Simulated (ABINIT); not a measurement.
**MgTe (F-43m): G0W0 with and without spin-orbit coupling**

Wanted: the effect of spin-orbit coupling on the quasiparticle gap of MgTe (F-43m).

Calculated with ABINIT 10.8.3; PBE and many-body steps on it, plane waves.

Report form: the programs' logs are mostly left out.

## (1) The structure

The structure is cubic, space group F-43m (No. 216). Conventional cell: a = 6.464 Å, b = 6.464 Å, c = 6.464 Å, α = 90.00°, β = 90.00°, γ = 90.00°. Nearest to Mg lie 4 Te at 2.80 Å. Nearest to Te lie 4 Mg at 2.80 Å. Farther neighbours and most contacts between anions are not listed.

The cell and positions are those that the Materials Project relaxed with its own functionals (PBE, PBE+U or r2SCAN), kept fixed. Spin-orbit coupling is left out unless a step names it.

## (2) Empty states on the mesh, 4×4×4 mesh, 54 bands

This step: ABINIT 10.8.3; DFT, PBE, plane waves, norm-conserving pseudopotentials.

The sums over transitions need many empty states on a uniform mesh; this step solves for them.

Input file run.abi:

```
acell 3*1.0 Angstrom
rprim 
  0.000000000000 3.231998823900 3.231998823900
  3.231998823900 0.000000000000 3.231998823900
  3.231998823900 3.231998823900 0.000000000000
ntypat 2
znucl 12 52
natom 2
typat 1 2
xred 
  0.000000000000 0.000000000000 0.000000000000
  0.750000000000 0.750000000000 0.750000000000
pp_dirpath "pseudos"
pseudos "Mg.upf, Te.upf"
ecut 39
ngkpt 4 4 4
nshiftk 1
shiftk 0 0 0
kptopt 1
chksymbreak 0
iscf -2
irdden 1
istwfk *1
nband 54
nbdbuf 4
tolwfr 1e-09
nstep 60
prtvol 0
indata_prefix "in"
outdata_prefix "out"
tmpdata_prefix "tmp"
```

Launch:

```
$ OMP_NUM_THREADS=1 mpirun -n 8 abinit run.abi > log
```

Wall time 9.6 s (8 MPI ranks of Arm Neoverse V1, shared host); peak memory 0.57 GiB.

Numbers from this step:

```
gap                                                           : 2.410 eV
k of the valence top                                          : 0, 0, 0
k of the conduction bottom                                    : 0, 0, 0
least direct gap                                              : 2.410 eV
k points computed                                             : 8
lowest point of the top converged band, above the valence top : 30.26 eV
```

On this mesh the gap is 2.410 eV.

The density comes from a self-consistent run that is not shown.

## (3) Screening, 4×4×4 mesh, 50 bands, screening to 98 eV

The RPA dielectric matrix is built and inverted for each q.

This step: RPA screening on PBE, plane waves, norm-conserving pseudopotentials.

Changes to run.abi since step 2:

```diff
@@ -20,10 +20,11 @@
 chksymbreak 0
-iscf -2
-irdden 1
 istwfk *1
-nband 54
-nbdbuf 4
-tolwfr 1e-09
-nstep 60
-prtvol 0
+occopt 1
+irdwfk 1
+optdriver 3
+nband 50
+ecuteps 3.6
+inclvkb 0
+awtr 1
+symchi 1
 indata_prefix "in"
```

Wall time 9.2 s (8 MPI ranks); peak memory 1.4 GiB.

This step gave:

- ε∞ with local fields, on this mesh, along the program's q direction: 6.495
- the same without local fields: 7.713
- plasma frequency: 26.35 eV
- plane waves in the screening matrix: 169

Local fields lower ε∞ by 16 %.

## (4) Scalar-relativistic

The self-energy is evaluated for the states that the input lists, and the levels follow from it, in one-shot runs by the linearised quasiparticle equation.

This step: G0W0 on PBE, plane waves, norm-conserving pseudopotentials.

Changes to run.abi since step 3:

```diff
@@ -23,8 +23,15 @@
 irdwfk 1
-optdriver 3
+optdriver 4
 nband 50
+gwcalctyp 0
+ecutsigx 39
+symsigma 1
+nkptgw 1
+kptgw 
+  0.0000000000 0.0000000000 0.0000000000
+bdgw 
+  15 21
 ecuteps 3.6
-inclvkb 0
-awtr 1
-symchi 1
+irdscr 1
+ppmodel 1
 indata_prefix "in"
```

Elapsed: 3.6 s, on 8 MPI ranks; peak memory 1.1 GiB; 28 s of CPU time.

Numbers from this step:

* G0W0 gap on the points computed: 3.469 eV
* starting gap on the mesh: 2.410 eV
* k of the valence top: 0, 0, 0
* k of the conduction bottom: 0, 0, 0
* Z at the valence top: 0.794
* Z at the conduction bottom: 0.816
* least direct G0W0 gap on the computed points: 3.469 eV

The gap on the mesh goes from 2.41 eV to 3.47 eV, a correction of +1.06 eV.

## (5) Empty states on the mesh, 4×4×4 mesh, 110 bands

This step: DFT, PBE with spin-orbit coupling, plane waves, norm-conserving pseudopotentials.

Changes to run.abi since step 4:

```diff
@@ -15,2 +15,3 @@
 ecut 39
+nspinor 2
 ngkpt 4 4 4
@@ -20,18 +21,10 @@
 chksymbreak 0
+iscf -2
+irdden 1
 istwfk *1
-occopt 1
-irdwfk 1
-optdriver 4
-nband 50
-gwcalctyp 0
-ecutsigx 39
-symsigma 1
-nkptgw 1
-kptgw 
-  0.0000000000 0.0000000000 0.0000000000
-bdgw 
-  15 21
-ecuteps 3.6
-irdscr 1
-ppmodel 1
+nband 110
+nbdbuf 10
+tolwfr 1e-09
+nstep 60
+prtvol 0
 indata_prefix "in"
```

The job ended after 50 s (8 MPI ranks; peak memory 0.8 GiB).

Numbers from this step:

```
gap                                                           : 2.144 eV
k of the valence top                                          : 0, 0, 0
k of the conduction bottom                                    : 0, 0, 0
least direct gap                                              : 2.144 eV
k points computed                                             : 8
lowest point of the top converged band, above the valence top : 30.10 eV
```

On this mesh the gap is 2.144 eV.

The density comes from a self-consistent run that is not shown, made with spin-orbit coupling and fully relativistic files.

## (6) Screening, 4×4×4 mesh, 100 bands, screening to 98 eV

This step: RPA screening on PBE with spin-orbit coupling, plane waves, norm-conserving pseudopotentials.

Changes to run.abi since step 5:

```diff
@@ -21,10 +21,11 @@
 chksymbreak 0
-iscf -2
-irdden 1
 istwfk *1
-nband 110
-nbdbuf 10
-tolwfr 1e-09
-nstep 60
-prtvol 0
+occopt 1
+irdwfk 1
+optdriver 3
+nband 100
+ecuteps 3.6
+inclvkb 0
+awtr 1
+symchi 1
 indata_prefix "in"
```

Wall time 81 s (8 MPI ranks); peak memory 3.7 GiB.

Numbers from this step:

- ε∞ with local fields, on this mesh, along the program's q direction: 6.643
- the same without local fields: 7.854
- plasma frequency: 26.35 eV
- plane waves in the screening matrix: 169

## (7) With spin-orbit coupling

This step: G0W0 on PBE with spin-orbit coupling, plane waves, norm-conserving pseudopotentials.

Changes to run.abi since step 6:

```diff
@@ -24,8 +24,15 @@
 irdwfk 1
-optdriver 3
+optdriver 4
 nband 100
+gwcalctyp 0
+ecutsigx 39
+symsigma 0
+nkptgw 1
+kptgw 
+  0.0000000000 0.0000000000 0.0000000000
+bdgw 
+  31 42
 ecuteps 3.6
-inclvkb 0
-awtr 1
-symchi 1
+irdscr 1
+ppmodel 1
 indata_prefix "in"
```

Elapsed: 62 s, on 8 MPI ranks; peak memory 3 GiB.

This step gave:

* G0W0 gap on the points computed: 3.191 eV
* starting gap on the mesh: 2.144 eV
* k of the valence top: 0, 0, 0
* k of the conduction bottom: 0, 0, 0
* Z at the valence top: 0.794
* Z at the conduction bottom: 0.814
* least direct G0W0 gap on the computed points: 3.191 eV

Against G0W0 in ABINIT (4×4×4 mesh, 50 bands, screening to 98 eV, Godby-Needs plasmon pole), the gap moves by −0.278 eV.

## (8) Side by side

Times are wall times on 8 MPI ranks of Arm Neoverse V1, shared host, good to a factor of about two. A run's time includes the screening step that it read.

| run | mesh | bands | screening cutoff (eV) | DFT gap (eV) | gap on the mesh (eV) | direct (eV) | ε∞ used | time |
| --- | --- | --- | --- | --- | --- | --- | --- | --- |
| scalar-relativistic | 4×4×4 | 50 | 98 | 2.410 | 3.469 | 3.469 | 6.49 | 13 s |
| with spin-orbit coupling | 4×4×4 | 100 | 98 | 2.144 | 3.191 | 3.191 | 6.64 | 2.4 min |

## (9) Summary of results

| Quantity | Value |
| --- | --- |
| scalar-relativistic | 3.469 eV |
| with spin-orbit coupling | 3.191 eV |
| known limits | not at the basis limit; screening head approximate; no spin-orbit coupling in some runs |

In words: With spin-orbit coupling: −0.278 eV against scalar-relativistic, −0.266 eV of it in the start. Bands and cutoff are finite, so the gap is not at the basis limit. The miss can reach some tenths of an eV and take either sign; the mesh is an error of its own. In the G0W0 runs levels were corrected at 1 k point alone, so a gap called «on the mesh» is the least over those, and an edge elsewhere would be missed. The long-wavelength limit of the screening leaves out the non-local commutator, which shifts ε∞.

[Paths, hosts, dates, memory and timing lines, banners, echoed tables and standing remarks are left out of the program output.]

[Logs are printed without paths, hosts, clocks, repeated set-up lines and the standing remarks that a program may print on its own settings, such as how far it seeks lower states.]

[Runs of the session that timed out or met a known fault of the program may be left out.]

[Hosts, paths, dates, database ids (printed as entryN), source tags and the programs' standing remarks are cut or masked in the printed files.]

[G0W0 gaps are taken among the corrected bands and points alone; a level outside them can change the order at an edge.]

[Where the unnamed code stands beside ABINIT at settings called matched, ABINIT's density can come from a denser mesh and the files from another edition; pairs whose starting gaps differed by over 0.03 eV were left out, so agreement reads better than it is.]
